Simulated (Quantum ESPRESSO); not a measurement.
# Band extrema and thermoelectric coefficients of CdSe, part 3 of 6

How do electrons and holes move in CdSe? Find the band edges, their curvature and the transport coefficients against doping.

Quantum ESPRESSO 7.5; DFT LDA, scalar-relativistic, plane waves, GBRV ultrasoft pseudopotentials.

So far, gap on the ground-state mesh (eV): step 2 (a first look on a coarse mesh) 0.242; step 3 (relaxing the structure) 0.365. The relaxed cell has a = 6.015 Å (conventional setting).

## Step 4: Ground state

The self-consistent density of the unstrained cell, on which its band runs build.

Contents of scf.in:

```
&CONTROL
  calculation = 'scf'
  prefix      = 'x'
  outdir      = './tmp'
  pseudo_dir  = './pseudo'
  tprnfor     = .true.
  tstress     = .true.
/
&SYSTEM
  ibrav       = 0
  nat         = 2
  ntyp        = 2
  ecutwfc     = 40.0
  ecutrho     = 240.0
  occupations = 'smearing'
  smearing    = 'gaussian'
  degauss     = 0.002
/
&ELECTRONS
  conv_thr         = 1.0d-12
  mixing_beta      = 0.7
  electron_maxstep = 100
/
ATOMIC_SPECIES
 Cd    112.4140  Cd.upf
 Se     78.9710  Se.upf
CELL_PARAMETERS angstrom
     0.000000000    3.007511480    3.007511480
     3.007511480    0.000000000    3.007511480
     3.007511480    3.007511480    0.000000000
ATOMIC_POSITIONS crystal
 Cd     0.000000000   0.000000000   0.000000000
 Se     0.750000000   0.750000000   0.750000000
K_POINTS automatic
 10 10 10 0 0 0
```

Run with:

```sh
$ OMP_NUM_THREADS=1 mpirun -n 4 pw.x -nk 4 -in scf.in > scf.out
```

The log of the run:

```text
[banner, memory and clock lines left out]
Program PWSCF v.7.5

     Message from routine setup:
     using ibrav=0 with symmetry is DISCOURAGED, use correct ibrav instead

     G-vector sticks info

     bravais-lattice index     =            0
     lattice parameter (alat)  =       8.0375  a.u.
     unit-cell volume          =     367.1542 (a.u.)^3
     number of atoms/cell      =            2
     number of atomic types    =            2
     number of electrons       =        18.00
     number of Kohn-Sham states=           13
     kinetic-energy cutoff     =      40.0000  Ry
     charge density cutoff     =     240.0000  Ry
     scf convergence threshold =      1.0E-12
     mixing beta               =       0.7000
     number of iterations used =            8  plain     mixing
     Exchange-correlation= SLA  PZ   NOGX NOGC
                           (   1   1   0   0   0   0   0)

     celldm(1)=   8.037503  celldm(2)=   0.000000  celldm(3)=   0.000000
     celldm(4)=   0.000000  celldm(5)=   0.000000  celldm(6)=   0.000000

     crystal axes: (cart. coord. in units of alat)
               a(1) = (   0.000000   0.707107   0.707107 )
               a(2) = (   0.707107   0.000000   0.707107 )
               a(3) = (   0.707107   0.707107   0.000000 )

     reciprocal axes: (cart. coord. in units 2 pi/alat)
               b(1) = ( -0.707107  0.707107  0.707107 )
               b(2) = (  0.707107 -0.707107  0.707107 )
               b(3) = (  0.707107  0.707107 -0.707107 )

     PseudoPot. # 1 for Cd read from file:
     ./pseudo/Cd.upf
     Pseudo is Ultrasoft + core correction, Zval = 12.0
     Using radial grid of  889 points,  6 beta functions with:
                l(1) =   0
                l(2) =   0
                l(3) =   1
                l(4) =   1
                l(5) =   2
                l(6) =   2
     Q(r) pseudized with  6 coefficients,  rinner =    1.000   1.000   1.000
                                                       1.000   1.000

     PseudoPot. # 2 for Se read from file:
     ./pseudo/Se.upf
     Pseudo is Ultrasoft + core correction, Zval =  6.0
     Using radial grid of  877 points,  6 beta functions with:
                l(1) =   0
                l(2) =   0
                l(3) =   1
                l(4) =   1
                l(5) =   2
                l(6) =   2
     Q(r) pseudized with  8 coefficients,  rinner =    1.300   1.300   1.300
                                                       1.300   1.300

     atomic species   valence    mass     pseudopotential
     Cd               12.00   112.41400     Cd( 1.00)
     Se                6.00    78.97100     Se( 1.00)

     24 Sym. Ops. (no inversion) found

   Cartesian axes

     site n.     atom                  positions (alat units)
         1        Cd     tau(   1) = (   0.0000000   0.0000000   0.0000000  )
         2        Se     tau(   2) = (   1.0606602   1.0606602   1.0606602  )

     number of k points=    47  Gaussian smearing, width (Ry)=  0.0020
                       cart. coord. in units 2pi/alat
        k(    1) = (   0.0000000   0.0000000   0.0000000), wk =   0.0020000
        k(    2) = (   0.0707107   0.0707107  -0.0707107), wk =   0.0160000
        k(    3) = (   0.1414214   0.1414214  -0.1414214), wk =   0.0160000
        k(    4) = (   0.2121320   0.2121320  -0.2121320), wk =   0.0160000
        k(    5) = (   0.2828427   0.2828427  -0.2828427), wk =   0.0160000
        k(    6) = (  -0.3535534  -0.3535534   0.3535534), wk =   0.0080000
        k(    7) = (   0.1414214  -0.0000000   0.0000000), wk =   0.0120000
        k(    8) = (   0.2121320   0.0707107  -0.0707107), wk =   0.0480000
        k(    9) = (   0.2828427   0.1414214  -0.1414214), wk =   0.0480000
        k(   10) = (   0.3535534   0.2121320  -0.2121320), wk =   0.0480000
        k(   11) = (  -0.2828427  -0.4242641   0.4242641), wk =   0.0480000
        k(   12) = (  -0.2121320  -0.3535534   0.3535534), wk =   0.0480000
        k(   13) = (  -0.1414214  -0.2828427   0.2828427), wk =   0.0480000
        k(   14) = (  -0.0707107  -0.2121320   0.2121320), wk =   0.0480000
        k(   15) = (   0.0000000  -0.1414214   0.1414214), wk =   0.0240000
        k(   16) = (   0.2828427  -0.0000000   0.0000000), wk =   0.0120000
[...]
k(   40) = (   0.0000000  -0.2828427   0.4242641), wk =   0.0480000
        k(   41) = (  -0.1414214  -0.5656854   0.7071068), wk =   0.0480000
        k(   42) = (  -0.0707107  -0.4949747   0.6363961), wk =   0.0960000
        k(   43) = (   0.0000000  -0.4242641   0.5656854), wk =   0.0480000
        k(   44) = (  -0.7071068   0.1414214   0.0000000), wk =   0.0240000
        k(   45) = (  -0.1414214  -0.4242641   0.7071068), wk =   0.0480000
        k(   46) = (  -0.0707107  -0.3535534   0.6363961), wk =   0.0480000
        k(   47) = (  -0.7071068   0.2828427   0.0000000), wk =   0.0240000

     Dense  grid:    23049 G-vectors     FFT dimensions: (  40,  40,  40)

     Smooth grid:    12507 G-vectors     FFT dimensions: (  36,  36,  36)

     Check: negative core charge=   -0.000001

     Initial potential from superposition of free atoms

     starting charge      17.4999, renormalised to      18.0000

     negative rho (up, down):  2.197E-02 0.000E+00
     Starting wfcs are   13 randomized atomic wfcs

     per-process dynamical memory:    34.9 Mb

     Self-consistent Calculation

     iteration #  1     ecut=    40.00 Ry     beta= 0.70
     Davidson diagonalization with overlap
     ethr =  1.00E-02,  avg # of iterations =  3.6

     Threshold (ethr) on eigenvalues was too large:
     Diagonalizing with lowered threshold

     Davidson diagonalization with overlap
     ethr =  4.94E-04,  avg # of iterations =  1.7

     negative rho (up, down):  2.112E-02 0.000E+00

     total energy              =    -157.74713972 Ry
     estimated scf accuracy    <       0.08878002 Ry

     iteration #  2     ecut=    40.00 Ry     beta= 0.70
     Davidson diagonalization with overlap
     ethr =  4.93E-04,  avg # of iterations =  2.1

     negative rho (up, down):  2.173E-02 0.000E+00

     total energy              =    -157.77680901 Ry
     estimated scf accuracy    <       0.04670768 Ry

     iteration #  3     ecut=    40.00 Ry     beta= 0.70
     Davidson diagonalization with overlap
     ethr =  2.59E-04,  avg # of iterations =  2.1

     negative rho (up, down):  2.187E-02 0.000E+00

     total energy              =    -157.78627218 Ry
     estimated scf accuracy    <       0.00039811 Ry

     iteration #  4     ecut=    40.00 Ry     beta= 0.70
[...]
negative rho (up, down):  2.192E-02 0.000E+00

     End of self-consistent calculation

          k = 0.0000 0.0000 0.0000 (  1471 PWs)   bands (ev):

    -7.4741  -2.6135  -2.6135  -2.6135  -2.1940  -2.1940   5.4274   5.4274
     5.4274   5.7921  11.1985  11.1985  11.1985

          k = 0.0707 0.0707-0.0707 (  1543 PWs)   bands (ev):

    -7.4352  -2.6012  -2.6012  -2.5842  -2.1953  -2.1953   4.4027   5.3353
     5.3353   6.6611  11.0267  11.3431  11.3431

          k = 0.1414 0.1414-0.1414 (  1552 PWs)   bands (ev):

    -7.3323  -2.5703  -2.5703  -2.4831  -2.1951  -2.1951   3.1708   5.1109
     5.1109   7.3622  11.0167  11.6396  11.6396

          k = 0.2121 0.2121-0.2121 (  1561 PWs)   bands (ev):

    -7.2028  -2.5372  -2.5372  -2.2896  -2.1879  -2.1879   2.0082   4.8589
     4.8589   7.6193  11.5845  11.8045  11.8045

          k = 0.2828 0.2828-0.2828 (  1586 PWs)   bands (ev):

    -7.0968  -2.5163  -2.5163  -2.1749  -2.1749  -2.0293   1.0930   4.6701
     4.6701   7.6298  11.7861  11.7861  12.3562

          k =-0.3536-0.3536 0.3536 (  1568 PWs)   bands (ev):

    -7.0560  -2.5097  -2.5097  -2.1680  -2.1680  -1.8806   0.7130   4.6009
     4.6009   7.6121  11.7537  11.7537  12.6832

          k = 0.1414-0.0000 0.0000 (  1547 PWs)   bands (ev):

    -7.4223  -2.5896  -2.5896  -2.5893  -2.2035  -2.1881   4.3551   5.1766
     5.1766   6.9391  10.6821  11.5447  11.5447

          k = 0.2121 0.0707-0.0707 (  1545 PWs)   bands (ev):

    -7.3408  -2.5707  -2.5579  -2.5137  -2.2094  -2.1823   3.4507   4.9104
     4.9739   7.6173  10.4381  11.8150  11.9185

          k = 0.2828 0.1414-0.1414 (  1571 PWs)   bands (ev):

    -7.2202  -2.5408  -2.5224  -2.3593  -2.1989  -2.1748   2.3584   4.6519
     4.6954   8.0352  10.7411  11.8593  12.1691

          k = 0.3536 0.2121-0.2121 (  1572 PWs)   bands (ev):

    -7.1065  -2.5157  -2.4987  -2.2226  -2.1664  -2.0739   1.3913   4.4017
     4.4885   8.1197  11.2011  12.1322  12.1536

          k =-0.2828-0.4243 0.4243 (  1556 PWs)   bands (ev):

    -7.0440  -2.5031  -2.4912  -2.1897  -2.1662  -1.8744   0.8222   4.1898
     4.4667   8.1068  11.2657  12.0315  12.7822

          k =-0.2121-0.3536 0.3536 (  1560 PWs)   bands (ev):

    -7.0575  -2.5017  -2.4983  -2.1809  -2.1802  -1.9234   0.9480   4.1191
     4.5919   8.1127  11.3626  11.9482  12.6198

          k =-0.1414-0.2828 0.2828 (  1568 PWs)   bands (ev):

    -7.1416  -2.5202  -2.5123  -2.2243  -2.1987  -2.1306   1.6850   4.2167
     4.8281   8.1065  11.4748  11.8263  11.8923

          k =-0.0707-0.2121 0.2121 (  1565 PWs)   bands (ev):

    -7.2632  -2.5543  -2.5375  -2.4102  -2.2074  -2.1770   2.7037   4.4849
     5.1003   7.8954  10.9212  11.7220  11.8174

          k = 0.0000-0.1414 0.1414 (  1550 PWs)   bands (ev):

    -7.3750  -2.5869  -2.5719  -2.5370  -2.2038  -2.1881   3.7178   4.9096
     5.3030   7.2916  10.7968  11.4473  11.7133

          k = 0.2828-0.0000 0.0000 (  1559 PWs)   bands (ev):

    -7.2856  -2.5228  -2.5228  -2.5111  -2.2180  -2.1716   3.2264   4.6032
     4.6032   8.1557   9.8047  12.4252  12.4252

          k = 0.3536 0.0707-0.0707 (  1568 PWs)   bands (ev):

[...]
k = 0.4243 0.1414-0.1414 (  1573 PWs)   bands (ev):

[...]
k =-0.2121-0.4950 0.4950 (  1571 PWs)   bands (ev):

[...]
k =-0.1414-0.4243 0.4243 (  1560 PWs)   bands (ev):

[...]
k =-0.0707-0.3536 0.3536 (  1562 PWs)   bands (ev):

[...]
k = 0.0000-0.2828 0.2828 (  1558 PWs)   bands (ev):

[...]
k = 0.4243 0.0000-0.0000 (  1572 PWs)   bands (ev):

[...]
k = 0.4950 0.0707-0.0707 (  1571 PWs)   bands (ev):

[...]
k =-0.1414-0.5657 0.5657 (  1570 PWs)   bands (ev):

[...]
k =-0.0707-0.4950 0.4950 (  1565 PWs)   bands (ev):

[...]
k =-0.0000-0.4243 0.4243 (  1564 PWs)   bands (ev):

[...]
k = 0.5657-0.0000 0.0000 (  1584 PWs)   bands (ev):

[...]
k =-0.0707-0.6364 0.6364 (  1580 PWs)   bands (ev):

[...]
k = 0.0000-0.5657 0.5657 (  1596 PWs)   bands (ev):

[...]
k =-0.7071 0.0000 0.0000 (  1588 PWs)   bands (ev):

[...]
k = 0.2828 0.1414 0.0000 (  1562 PWs)   bands (ev):

[...]
k = 0.3536 0.2121-0.0707 (  1569 PWs)   bands (ev):

[...]
k =-0.2828-0.4243 0.5657 (  1570 PWs)   bands (ev):

[...]
k =-0.2121-0.3536 0.4950 (  1566 PWs)   bands (ev):

[...]
k = 0.4243 0.1414-0.0000 (  1567 PWs)   bands (ev):

[...]
k =-0.2121-0.4950 0.6364 (  1572 PWs)   bands (ev):

[...]
k =-0.1414-0.4243 0.5657 (  1565 PWs)   bands (ev):

[...]
k =-0.0707-0.3536 0.4950 (  1567 PWs)   bands (ev):

[...]
k = 0.0000-0.2828 0.4243 (  1568 PWs)   bands (ev):

    -7.0476  -2.4710  -2.4627  -2.2513  -2.1805  -1.9741   1.5611   3.1944
     4.3417   9.3272  10.7242  11.3304  13.1916

          k =-0.1414-0.5657 0.7071 (  1573 PWs)   bands (ev):

    -6.9717  -2.4198  -2.3826  -2.3171  -2.1440  -1.8877   1.3602   3.3322
     3.5431   8.9503   9.4741  12.8945  14.7264

          k =-0.0707-0.4950 0.6364 (  1572 PWs)   bands (ev):

    -6.9376  -2.4259  -2.3774  -2.2789  -2.1584  -1.7412   1.1614   2.9239
     3.4843   9.2306  10.1061  12.7564  13.9695

          k = 0.0000-0.4243 0.5657 (  1569 PWs)   bands (ev):

    -6.9425  -2.4412  -2.3914  -2.2448  -2.1801  -1.7040   1.1497   2.6698
     3.6938   9.4576  10.7752  12.3901  13.5099

          k =-0.7071 0.1414 0.0000 (  1580 PWs)   bands (ev):

    -6.9244  -2.4155  -2.3509  -2.2994  -2.1417  -1.7619   1.1038   3.2453
     3.2595   8.8070   9.4452  13.9456  14.2432

          k =-0.1414-0.4243 0.7071 (  1562 PWs)   bands (ev):

    -6.9586  -2.4273  -2.4157  -2.2552  -2.1736  -1.7685   1.2393   2.9129
     3.5846  10.0150  10.2468  11.5827  14.0206

          k =-0.0707-0.3536 0.6364 (  1578 PWs)   bands (ev):

    -6.9377  -2.4280  -2.4011  -2.2349  -2.1891  -1.6933   1.1524   2.8028
     3.4112  10.1387  10.5671  11.7281  13.3084

          k =-0.7071 0.2828 0.0000 (  1584 PWs)   bands (ev):

    -6.9250  -2.4136  -2.3919  -2.2501  -2.1786  -1.6808   1.1493   3.0215
     3.0447  10.0439  10.2560  12.2819  13.0457

     the Fermi energy is     5.5542 ev

!    total energy              =    -157.78648377 Ry
     estimated scf accuracy    <          1.5E-13 Ry
     smearing contrib. (-TS)   =      -0.00000000 Ry
     internal energy E=F+TS    =    -157.78648377 Ry

     The total energy is F=E-TS. E is the sum of the following terms:
     one-electron contribution =     -39.93343109 Ry
     hartree contribution      =      33.21139264 Ry
     xc contribution           =     -68.30074575 Ry
     ewald contribution        =     -82.76369956 Ry

     convergence has been achieved in  15 iterations

     negative rho (up, down):  2.192E-02 0.000E+00

     Forces acting on atoms (cartesian axes, Ry/au):

     atom    1 type  1   force =     0.00000000    0.00000000   -0.00000000
     atom    2 type  2   force =    -0.00000000   -0.00000000    0.00000000

     Total force =     0.000000     Total SCF correction =     0.000000

     Computing stress (Cartesian axis) and pressure

     negative rho (up, down):  2.192E-02 0.000E+00
          total   stress  (Ry/bohr**3)                   (kbar)     P=       -1.40
  -0.00000951   0.00000000   0.00000000           -1.40        0.00        0.00
   0.00000000  -0.00000951   0.00000000            0.00       -1.40        0.00
   0.00000000   0.00000000  -0.00000951            0.00        0.00       -1.40

     XML data file, charge density, pseudopotentials, collected wavefunctions
```

Run time: 11 s. Hardware: 4 MPI ranks of Arm Neoverse V1, shared host; peak memory 0.08 GiB; 44 s of CPU time.

At this level the gap is 0.36 eV on the k-mesh of the self-consistent run, which can miss the band edges.

(Part 3 of 6 ends here.)

[Launcher and loader lines and one remark on files are left out of these logs.]

[Logs are printed without paths, hosts, clocks, repeated set-up lines and the standing remarks that a program may print on its own settings, such as how far it seeks lower states.]

[Hosts, paths, dates, database ids (printed as entryN), source tags and the programs' standing remarks are cut or masked in the printed files.]
